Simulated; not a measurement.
**CaWO4 (I4_1/a): the host for defect calculations**

Aim: the runs on the perfect crystal CaWO4 (I4_1/a) that a defect calculation needs first.

Calculated with an electronic-structure code; plane-wave PAW DFT, LDA; relaxation of the host's cell and atoms, in the first sound run; inputs show where later runs differ.

## Step 1: The starting structure

The structure is tetragonal, space group I4_1/a (No. 88). The conventional cell has a = 5.256 Å, b = 5.256 Å, c = 11.349 Å, α = 90.00°, β = 90.00°, γ = 90.00°. Nearest to Ca lie 8 O at 2.44 to 2.47 Å. Nearest to W lie 4 O at 1.80 Å. O has 1 W at 1.80 Å and 2 Ca at 2.44 to 2.47 Å nearest. Farther neighbours and most contacts between anions are not listed.

## Step 2: Host cell relaxation

Cell and atoms are relaxed together, until forces and stress fall under their thresholds.

Contents of cell/input.yaml:

```yaml
crystal:
  lattice:
    - [-2.6279967, 2.6279967, 5.6743406]
    - [2.6279967, -2.6279967, 5.6743406]
    - [2.6279967, 2.6279967, -5.6743406]
  atoms:
    - { symbol: Ca, position: [0.25, 0.75, 0.5] }
    - { symbol: Ca, position: [0.5, 0.5, 0.0] }
    - { symbol: W, position: [0.75, 0.25, 0.5] }
    - { symbol: W, position: [0.0, 0.0, 0.0] }
    - { symbol: O, position: [0.15531108, 0.75900123, 0.08703817] }
    - { symbol: O, position: [0.67196306, 0.06827291, 0.91296183] }
    - { symbol: O, position: [0.59468892, 0.49099877, 0.41296183] }
    - { symbol: O, position: [0.07803694, 0.18172709, 0.58703817] }
    - { symbol: O, position: [0.50900123, 0.92196306, 0.10369015] }
    - { symbol: O, position: [0.81827291, 0.40531108, 0.89630985] }
    - { symbol: O, position: [0.24099877, 0.32803694, 0.39630985] }
    - { symbol: O, position: [0.93172709, 0.84468892, 0.60369015] }
basis:
  ecutwfc: 420
  xc_grid: 2
hamiltonian:
  xc: lda
kpoints:
  mp_grid: { grid: [8, 8, 8] }
scf:
  occupations: { method: fixed }
  max_iter: 100
relax:
  f_tol: 0.005
  max_steps: 60
  cell: {}
output:
  forces: true
  stress: true
checkpoint:
  write: "../cell.run"
  compress: false
  write_wavefunctions: false
  write_every: 100000
```

On the command line:

```bash
$ dft run input.yaml --threads 4 --pin off --max-ram 7536MiB --backend cpu --events-out ev --progress --plain --runs-dir out
```

Numbers of over 12 decimals in the logs are rounded to 6 here.

Output:

```text
[... repeated set-up lines and file paths are left out, and long positions are rounded to six places ...]
Engine: dft, x86_64-unknown-linux-gnu
Pseudopotentials: kind: paw
Pseudopotential: Ca, paw, valence charge 10, recommended cutoff 420 eV (normal), Ca.paw
Pseudopotential: W, paw, valence charge 14, recommended cutoff 420 eV (normal), W.paw
Pseudopotential: O, paw, valence charge 6, recommended cutoff 420 eV (normal), O.paw
Functional definition: SPW92
  exchange = slater_x
  correlation = pw_c
Crystal: 12 atoms, lattice volume = 156.756 Å³
Basis set: ecut = 420 eV, 3043 PW (Γ), exchange–correlation on 96×96×96 points (8 copies of the dense FFT grid, shifted against one another)
Bands: 60, of which v1, the nominal top of the filled ones, is band 48 counted from 1 (47 counted from 0)
Symmetry: 8 space group operations
Space group: I41/a (ITA 88), of the structure as read, at distance tolerance 5.4e-5 Å
k-points: 78 of 512
Non-local potential: Ca, projectors of the file, l = 0: 3, l = 1: 2, l = 2: 2
Non-local potential: W, projectors of the file, l = 0: 3, l = 1: 2, l = 2: 2, l = 3: 1
Non-local potential: O, projectors of the file, l = 0: 2, l = 1: 2, l = 2: 1
PAW form: soft (Blöchl's): semilocal exchange-correlation on the pseudo side does not see the compensation charge
PAW frozen core: Ca, regenerated for the run's functional, and the local potential with it (the file was generated under x = pbe(κ = 0.804, μ = 0.219515), c = pbe(β = 0.066725))
PAW frozen core: W, regenerated for the run's functional, and the local potential with it (the file was generated under x = pbe(κ = 0.804, μ = 0.219515), c = pbe(β = 0.066725))
PAW frozen core: O, regenerated for the run's functional, and the local potential with it (the file was generated under x = pbe(κ = 0.804, μ = 0.219515), c = pbe(β = 0.066725))
PAW one-centre angular grid: Ca, 110 points (default); XC on 64 Gauss nodes
PAW one-centre angular grid: W, 590 points (default); XC on 64 Gauss nodes
PAW one-centre angular grid: O, 110 points (default); XC on 64 Gauss nodes
Initial density: superposition of atomic densities (neutral atoms: chi_scale 0, normalization atom), corrected by the library's trained network
Initial wavefunctions: pseudopotential atomic-orbital guess
Functional: x = slater, c = lda
SCF iter   1: F=—  HF=-28259.213189 eV  |F-HF|=—  |Δ(HF+E_count)|=         —  Δρ=1.87e-2  dr2=5.20e-1  ethr=1.77e-3  ⟨swp⟩=5.0  Hψ=16733  notcnv=0  defer=745
preconditioner: auto → Resta (q_TF=auto, 2.514 Å⁻¹)  ε∞=4.6  [insulator: Δε(μ)=3.776 eV  Ē_g=13.597 eV  n_scr=36 (ndim 8)  ℏωp=25.9 eV  f_vac=0.041  ε∞_Penn≈4.6]
SCF iter   2: F=—  HF=-28259.109842 eV  |F-HF|=—  |Δ(HF+E_count)|=   1.03e-1  Δρ=7.28e-3  dr2=7.84e-2  ethr=5.42e-4  ⟨swp⟩=2.0  Hψ=7434  notcnv=0  defer=717
SCF iter   3: F=—  HF=-28259.094577 eV  |F-HF|=—  |Δ(HF+E_count)|=   1.53e-2  Δρ=2.62e-3  dr2=9.01e-3  ethr=8.17e-5  ⟨swp⟩=2.0  Hψ=6080  notcnv=0  defer=467
automatic band count: iteration 3 solves 56 bands in place of 60: the levels show a gap, and the empty bands left out lie too high to hold charge; the band table lists the bands solved (type scf.n_extra_bands for more)
SCF iter   4: F=—  HF=-28259.092064 eV  |F-HF|=—  |Δ(HF+E_count)|=   2.51e-3  Δρ=4.37e-4  dr2=2.80e-4  ethr=9.39e-6  ⟨swp⟩=2.3  Hψ=6109  notcnv=0  defer=468
SCF iter   5: F=—  HF=-28259.092041 eV  |F-HF|=—  |Δ(HF+E_count)|=   2.35e-5  Δρ=7.40e-5  dr2=8.48e-6  ethr=2.92e-7  ⟨swp⟩=2.0  Hψ=5745  notcnv=0  defer=401
SCF iter   6: F=—  HF=-28259.091976 eV  |F-HF|=—  |Δ(HF+E_count)|=   6.48e-5  Δρ=1.99e-5  dr2=6.16e-7  ethr=8.83e-9  ⟨swp⟩=2.9  Hψ=7500  notcnv=0  defer=312
SCF iter   7: F=-28259.091976 eV  HF=-28259.091976 eV  |F-HF|=5.30e-9  |Δ(HF+E_count)|=   3.09e-7  Δρ=3.52e-6  dr2=2.14e-8  ethr=1.04e-10  ⟨swp⟩=5.0  Hψ=15405  notcnv=0
SCF 1 converged in 7 iterations: F = -28259.091976 eV  dr2 = 2.14e-8
  greatest PAW one-centre occupation: 1.000 electrons in one spin orbital (limit 2), on the W atom at site 3 (counted from 0), in its partial waves of l = 0
relax step   1: F+E_penalty+E_count = -28259.09197630 eV  Δ(F+E_penalty+E_count) = +0.000e0 eV  max|allowed force component| = 3.030e-1 eV/Å  Δτ_max = 0.0000 Å  P = -7.426 GPa  Ω = 156.756 Å³  (7 SCF iters, dr2 threshold 1.00e-7 eV, accepted)
[... the SCF cycles and remarks between the steps are left out from here to the last step ...]
relax step   2: F+E_penalty+E_count = -28259.33934921 eV  Δ(F+E_penalty+E_count) = -2.474e-1 eV  max|allowed force component| = 7.152e-2 eV/Å  Δτ_max = 0.0449 Å  P = +2.133 GPa  Ω = 144.765 Å³  energy of the carried Pulay correction = +6.357e-2 eV  (7 SCF iters, dr2 threshold 1.20e-6 eV, accepted)
relax step   3: F+E_penalty+E_count = -28259.33960264 eV  Δ(F+E_penalty+E_count) = -2.534e-4 eV  max|allowed force component| = 2.811e-2 eV/Å  Δτ_max = 0.0076 Å  P = -0.078 GPa  Ω = 147.143 Å³  energy of the carried Pulay correction = +5.056e-2 eV  (6 SCF iters, dr2 threshold 1.20e-6 eV, accepted)
relax step   4: F+E_penalty+E_count = -28259.34135455 eV  Δ(F+E_penalty+E_count) = -1.752e-3 eV  max|allowed force component| = 1.336e-3 eV/Å  Δτ_max = 0.0028 Å  P = -0.026 GPa  Ω = 146.916 Å³  energy of the carried Pulay correction = +5.180e-2 eV  (5 SCF iters, dr2 threshold 6.94e-8 eV, accepted)
relax step   5: F+E_penalty+E_count = -28259.34163578 eV  Δ(F+E_penalty+E_count) = -2.812e-4 eV  max|allowed force component| = 1.575e-3 eV/Å  Δτ_max = 0.0007 Å  P = +0.009 GPa  Ω = 146.866 Å³  energy of the carried Pulay correction = +5.207e-2 eV  (6 SCF iters, dr2 threshold 7.81e-9 eV, accepted)
relax step   6: F+E_penalty+E_count = -28259.30383323 eV  Δ(F+E_penalty+E_count) = +3.780e-2 eV  max|allowed force component| = 1.126e-3 eV/Å  Δτ_max = 0.0000 Å  P = -0.430 GPa  Ω = 146.866 Å³  stress off target by 4.71e-1 GPa  SCF on the basis re-selected at this cell (its energy is not comparable with the rows above)  (6 SCF iters)
relax step   7: F+E_penalty+E_count = -28259.30862515 eV  Δ(F+E_penalty+E_count) = -4.792e-3 eV  max|allowed force component| = 2.198e-2 eV/Å  Δτ_max = 0.0069 Å  P = -0.127 GPa  Ω = 146.120 Å³  energy of the carried Pulay correction = +4.021e-3 eV  (6 SCF iters, dr2 threshold 5.56e-7 eV, accepted)
relax step   8: F+E_penalty+E_count = -28259.30840644 eV  Δ(F+E_penalty+E_count) = +2.187e-4 eV  max|allowed force component| = 1.087e-3 eV/Å  Δτ_max = 0.0027 Å  P = +0.002 GPa  Ω = 146.192 Å³  energy of the carried Pulay correction = +3.638e-3 eV  (5 SCF iters, dr2 threshold 4.53e-8 eV, accepted)
iter 1 solved again at ethr=1.55e-8 eV; its pass at ethr=3.10e-3 eV (dr2=1.49e-5 eV) is discarded
SCF iter   1: F=—  HF=-28259.305119 eV  |F-HF|=—  |Δ(HF+E_count)|=         —  Δρ=4.78e-5  dr2=5.18e-7  ethr=1.55e-8  ⟨swp⟩=4.0  Hψ=30969  notcnv=0  defer=780
SCF iter   2: F=—  HF=-28259.304844 eV  |F-HF|=—  |Δ(HF+E_count)|=   2.75e-4  Δρ=2.27e-5  dr2=1.78e-7  ethr=5.40e-10  ⟨swp⟩=2.0  Hψ=6561  notcnv=0  defer=726
SCF iter   3: F=—  HF=-28259.304844 eV  |F-HF|=—  |Δ(HF+E_count)|=   6.69e-9  Δρ=1.02e-5  dr2=2.51e-8  ethr=1.86e-10  ⟨swp⟩=2.0  Hψ=5011  notcnv=0  defer=726
SCF iter   4: F=—  HF=-28259.304844 eV  |F-HF|=—  |Δ(HF+E_count)|=   4.06e-9  Δρ=9.15e-7  dr2=5.79e-10  ethr=2.61e-11  ⟨swp⟩=2.3  Hψ=6414  notcnv=0  defer=726
SCF iter   5: F=-28259.304844 eV  HF=-28259.304844 eV  |F-HF|=7.28e-12  |Δ(HF+E_count)|=  1.24e-10  Δρ=2.00e-7  dr2=8.00e-11  ethr=1.00e-12  ⟨swp⟩=4.5  Hψ=15553  notcnv=0
SCF 9 converged in 5 iterations: F = -28259.304844 eV  dr2 = 8.00e-11
relax step   9: F+E_penalty+E_count = -28259.30484354 eV  Δ(F+E_penalty+E_count) = +3.563e-3 eV  max|allowed force component| = 1.107e-3 eV/Å  Δτ_max = 0.0000 Å  P = -0.021 GPa  Ω = 146.192 Å³  stress off target by 2.14e-2 GPa  SCF on the basis re-selected at this cell (its energy is not comparable with the rows above)  (5 SCF iters)
basis re-selected at this cell: Δ(F+E_penalty+E_count) = +3.563e-3 eV, ΔP = -0.023 GPa vs the last step (what re-selecting the basis moved, of the pressure what is left beyond the Pulay correction that the steps carried, after the strain that the cell walked [...]
SCF converged after 5 iterations
Free energy (F): -28259.304844 eV
Harris-Foulkes:  -28259.304844 eV  (|F-HF|=7.28e-12)
Internal energy: -28259.304844 eV  (E = F + TS)
E sigma→0 (E₀):  -28259.304844 eV
Fermi energy:    7.851972 eV
--- Per-component energies (eV) ---
  E_band       = -737.246108
  E_kinetic    = 2849.260790
  E_local      = -6102.608101  (includes V_loc(G=0)·N_el)
  E_nonlocal   = 544.493464
  E_hartree    = 2109.281206
  E_xc         = -1379.186257
  E_vxc        = -1561.818454  (∫ρ·V_xc dr)
  E_paw        = -19428.202661  (= ΣΔE_a)
  E_vpaw       = -685.156358  (= ΣTr[D̂ρ^β])
  E_aug_tail   = 0.019935  (compensation charges beyond the density's cutoff)
  E_ewald      = -6854.271228
  E_core_change = 1.908009  (= ΣΔE_core)
  E_smearing   = -0.000000  (= −TS)
  E_closure    = 0.000000  (closes the sum)
  Σ components = -28259.304844   (vs F -28259.304844, Δ=0.00e0)
--- Forces (eV/Å), atoms counted from 1 ---
  atom   1  Ca    -0.00000000     0.00000000     0.00000000
  atom   2  Ca     0.00000000     0.00000000     0.00000000
  atom   3  W      0.00000000     0.00000000     0.00000000
  atom   4  W      0.00000000    -0.00000000     0.00000000
  atom   5  O      0.00110659    -0.00092860    -0.00104113
  atom   6  O     -0.00110659     0.00092860    -0.00104113
  atom   7  O     -0.00110659     0.00092860     0.00104113
  atom   8  O      0.00110659    -0.00092860     0.00104113
  atom   9  O      0.00092860     0.00110659    -0.00104113
  atom  10  O     -0.00092860    -0.00110659    -0.00104113
  atom  11  O     -0.00092860    -0.00110659     0.00104113
  atom  12  O      0.00092860     0.00110659     0.00104113
  max |Σ_I F_I| component: 3.47e-18 eV/Å
--- Stress (GPa, compression-positive) ---
       -0.020276       0.000000       0.000000
       -0.000000      -0.020276       0.000000
       -0.000000       0.000000      -0.021400
  P = ⅓ Tr σ = -0.0207 GPa (-0.207 kbar)
--- Relaxed structure (7 steps of the walk, 7 accepted, 2 SCFs on fresh bases) ---
  F+E_penalty+E_count = -28259.30484354 eV   max|allowed force component| = 1.107e-3 eV/Å   (the final SCF, on the basis selected at the relaxed cell)
  cell:  # Å, volume = 146.1916 Å³
    - [-2.576150, 2.576150, 5.507061]
    - [2.576150, -2.576150, 5.507061]
    - [2.576150, 2.576150, -5.507061]
  atoms:
    - { symbol: Ca, position: [0.250000, 0.750000, 0.500000] }
    - { symbol: Ca, position: [0.5, 0.5, -1.0571809572645982e-19] }
    - { symbol: W, position: [0.750000, 0.250000, 0.500000] }
    - { symbol: W, position: [-1.990910518278642e-19, -1.088438969394241e-19, -1.0571809572645595e-19] }
    - { symbol: O, position: [0.152236, 0.749431, 0.078914] }
    - { symbol: O, position: [0.670517, 0.073322, 0.921086] }
    - { symbol: O, position: [0.597764, 0.500569, 0.421086] }
    - { symbol: O, position: [0.079483, 0.176678, 0.578914] }
    - { symbol: O, position: [0.499431, 0.920517, 0.097195] }
    - { symbol: O, position: [0.823322, 0.402236, 0.902805] }
    - { symbol: O, position: [0.250569, 0.329483, 0.402805] }
    - { symbol: O, position: [0.926678, 0.847764, 0.597195] }
```

Run time: 35 s. Hardware: 4 threads of Intel Xeon 6975P-C (Granite Rapids), shared host; peak memory 1.1 GiB; 2.2 min of CPU time.

Step by step:

```
step  energy less that of the first step (eV)  largest force component (eV/Å)  pressure (GPa)  volume (Å³)
   1                                   0.0000                          0.3030           -7.43       156.76
   2                                  -0.2474                          0.0715            2.13       144.77
   3                                  -0.2476                          0.0281           -0.08       147.14
   4                                  -0.2494                          0.0013           -0.03       146.92
   5                                  -0.2497                          0.0016            0.01       146.87
   6                                  -0.2119                          0.0011           -0.43       146.87
   7                                  -0.2166                          0.0220           -0.13       146.12
   8                                  -0.2164                          0.0011            0.00       146.19
  9*                                  -0.2129                          0.0011           -0.02       146.19
```

Relaxation steps marked * repeat the geometry before them on a plane-wave basis chosen anew for their cell, so energy and pressure can jump there. The log counts 2 steps on a newly chosen plane-wave basis, not all of them marked here; energy and pressure can jump at such steps.

The run keeps the 8 symmetry operations that it works with, so distortions that break them were not tested.

```
conventional cell, symmetrised  before   after  change
                         a (Å)   5.256   5.152  -2.0 %
                         b (Å)   5.256   5.152  -2.0 %
                         c (Å)  11.349  11.014  -2.9 %
              volume (Å³/atom)   13.06   12.18  -6.7 %
```

The atoms that moved most (Å, as changes of fractional coordinates times the final cell):

```
atom      dx      dy      dz  length
  O6   0.038   0.004  -0.025   0.045
 O12   0.004  -0.038   0.025   0.045
 O10  -0.004   0.038  -0.025   0.045
  O7   0.038   0.004   0.025   0.045
 O11  -0.004   0.038   0.025   0.045
  O8  -0.038  -0.004   0.025   0.045
  O5  -0.038  -0.004  -0.025   0.045
  O9   0.004  -0.038  -0.025   0.045
```

Numbers from this step:

```
pressure : -0.02065 GPa
```

The relaxation ends with a largest force component of 0.0011 eV/Å and a pressure of -0.02 GPa.

## Step 3: Primitive cell on a dense mesh

A dense mesh gives the host's converged energy, against which the supercell's sampling is tested.

This step: plane-wave PAW DFT, LDA; single point of the host's primitive cell on a dense mesh.

Contents of dense/input.yaml:

```yaml
crystal:
  lattice:
    - [-2.5761503404, 2.5761503404, 5.507061322]
    - [2.5761503404, -2.5761503404, 5.507061322]
    - [2.5761503404, 2.5761503404, -5.507061322]
  atoms:
    - { symbol: Ca, position: [0.25, 0.75, 0.5] }
    - { symbol: Ca, position: [0.5, 0.5, 0.0] }
    - { symbol: W, position: [0.75, 0.25, 0.5] }
    - { symbol: W, position: [0.0, 0.0, 0.0] }
    - { symbol: O, position: [0.1522359475, 0.7494308389, 0.07891404] }
    - { symbol: O, position: [0.6705167989, 0.0733219074, 0.92108596] }
    - { symbol: O, position: [0.5977640525, 0.5005691611, 0.42108596] }
    - { symbol: O, position: [0.0794832011, 0.1766780926, 0.57891404] }
    - { symbol: O, position: [0.4994308389, 0.9205167989, 0.0971948914] }
    - { symbol: O, position: [0.8233219074, 0.4022359475, 0.9028051086] }
    - { symbol: O, position: [0.2505691611, 0.3294832011, 0.4028051086] }
    - { symbol: O, position: [0.9266780926, 0.8477640525, 0.5971948914] }
basis:
  ecutwfc: 420
  xc_grid: 2
hamiltonian:
  xc: lda
kpoints:
  mp_grid: { grid: [8, 8, 8] }
scf:
  occupations: { method: fermi_dirac, width: 0.01 }
  max_iter: 80
```

Output:

```text
[...]
Crystal: 12 atoms, lattice volume = 146.192 Å³
Basis set: ecut = 420 eV, 2859 PW (Γ), exchange–correlation on 90×90×90 points (8 copies of the dense FFT grid, shifted against one another)
Bands: 60, of which v1, the nominal top of the filled ones, is band 48 counted from 1 (47 counted from 0)
Symmetry: 8 space group operations
[...]
k-points: 78 of 512
[...]
SCF iter   1: F=—  HF=-28259.417173 eV  |F-HF|=—  |Δ(HF+E_count)|=         —  Δρ=1.86e-2  dr2=4.68e-1  ethr=1.77e-3  ⟨swp⟩=7.2  Hψ=20835  notcnv=0  defer=12
[...]
SCF iter   7: F=-28259.304844 eV  HF=-28259.304844 eV  |F-HF|=2.81e-9  |Δ(HF+E_count)|=   1.14e-7  Δρ=3.34e-6  dr2=1.85e-8  ethr=1.52e-10  ⟨swp⟩=2.6  Hψ=8463  notcnv=0
SCF 1 converged in 7 iterations: F = -28259.304844 eV  dr2 = 1.85e-8
[...]
SCF converged after 7 iterations
Free energy (F): -28259.304844 eV
[...]
Internal energy: -28259.304844 eV  (E = F + TS)
E sigma→0 (E₀):  -28259.304844 eV
Fermi energy:    9.884692 eV
[...]
```

The job ended after 4 s (4 threads; peak memory 0.96 GiB).

[end of part 1 of 3]

[Logs are printed without paths, hosts, clocks, repeated set-up lines and the standing remarks that a program may print on its own settings, such as how far it seeks lower states.]

[Hosts, paths, dates, database ids (printed as entryN), source tags and the programs' standing remarks are cut or masked in the printed files.]

[Runs of the host that timed out are not shown.]

[For some hosts the program warned that the k-mesh of the response run may be too coarse for force constants and the static dielectric constant; such warnings are not always shown.]
